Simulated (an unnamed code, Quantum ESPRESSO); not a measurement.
# SmP: vibrational entropy S against temperature, fitted and tested on a withheld row

System: SmP, 1 Sm and 1 P in the cell, space group Fm-3m. Cell as run: a = 4.039, b = 4.039, c = 4.039 Å, angles 60.0, 60.0, 60.0°, 2 atoms.

Method: DFT PBEsol, scalar-relativistic, plane waves, PseudoDojo norm-conserving, 4f in core pseudopotentials (Quantum ESPRESSO 7.5). Settings shared by all rows: cutoff 42 Ry, 12×12×12 k-mesh, Marzari-Vanderbilt occupations, smearing width 0.02 Ry, 4×4×4 q-mesh, acoustic sum rule “crystal”, DOS mesh 14×14×14. The files freeze the 4f shell of Sm into the core, so its moment is left out. These are harmonic frequencies at zero temperature: anharmonic shifts and linewidths and thermal expansion are left out. Spin-orbit coupling is left out, which can matter for the heavy elements here. The 4f electrons are frozen in the core as for a trivalent ion, in files made for PBE, so their moments and any magnetic order are left out. The relaxation ran at 42 Ry, under the 50 Ry recommended for these files; the stress of so short a basis can leave the cell about one per cent too small. The cutoff lies under the value recommended for these files.

Harmonic thermodynamic functions per atom, summed over the density of states scaled to three modes an atom; melting is ignored.

Computed values, one withheld:

| temperature (K) | vibrational entropy S (J/mol-atom/K) |
| --- | --- |
| 0 | 0.00 |
| 50 | 2.75 |
| 100 | 9.79 |
| 200 | 22.35 |
| 300 | 31.36 |
| 400 | 38.13 |
| 500 | 43.50 |
| 600 | 47.95 |
| 700 | ? |
| 800 | 55.02 |
| 900 | 57.93 |
| 1000 | 60.53 |

Q: Choose a law, fit it, and give the withheld vibrational entropy S (temperature = 700 K).

**Law.** At high temperature the harmonic entropy is S = 3R [ln(T/θ₀) + 1] + b/T², with kθ₀ the geometric mean of ħω, so S − 3R ln T is a straight line in 1/T² (3R = 24.943 J/(mol K), T in K). Only rows from 300 K up are used. In symbols, S − 3R ln T = c0 + c1 (10⁴/T²), with vibrational entropy S in J/mol-atom/K.

**Fit.** Least squares on 7 rows: the means are 0.0399084 for 10⁴/T² and -111.513 for S − 3R ln T; the sums about the means are Sxx = 0.00797109 and Sxy = 0.0675376. So c1 = Sxy/Sxx = 8.4728 and c0 = -111.513 − c1 × 0.0399084 = -111.851.

| temperature (K) | 10⁴/T² | S − 3R ln T | computed | fit | computed − fit |
| --- | --- | --- | --- | --- | --- |
| 300 | 0.11111 | -110.9117 | 31.36 | 31.362 | -0.002 |
| 400 | 0.0625 | -111.3175 | 38.13 | 38.126 | 0.004 |
| 500 | 0.04 | -111.5135 | 43.50 | 43.501 | -0.001 |
| 600 | 0.027778 | -111.6112 | 47.95 | 47.946 | 0.004 |
| 800 | 0.015625 | -111.7169 | 55.02 | 55.018 | 0.002 |
| 900 | 0.012346 | -111.7449 | 57.93 | 57.928 | 0.002 |
| 1000 | 0.01 | -111.7729 | 60.53 | 60.537 | -0.007 |

The intercept is 3R (1 − ln θ₀), so θ₀ = exp(1 − c0/3R) = 241 K, or 167 cm⁻¹.

**Prediction.** At temperature = 700 K, 10⁴/T² = 0.020408, the fit gives S − 3R ln T = -111.6781, so the law predicts 51.728 J/mol-atom/K. The computed value is 51.73 J/mol-atom/K, within one unit of its last digit of the prediction. The row lies between fitted rows, so this is an interpolation.

Wall times in the study that this comes from, which may hold more runs than are used here (PBEsol, SmP, 2 atoms, k-mesh 12×12×12, cutoff 42 Ry, q-mesh 4×4×4), on shared hosts:

| program | run | hardware | wall time |
| --- | --- | --- | --- |
| Quantum ESPRESSO's ph.x | phonons by linear response | 4 MPI ranks of Arm Neoverse V2 | 33 min |
| Quantum ESPRESSO's matdyn.x | phonon density of states, Eliashberg function | 1 thread of Arm Neoverse V2 | 10 s |

Each time is that of one step. Some steps read the files of earlier runs, which need not all be listed here.

[Hosts, paths, dates, database ids (printed as entryN), source tags and the programs' standing remarks are cut or masked in the printed files.]
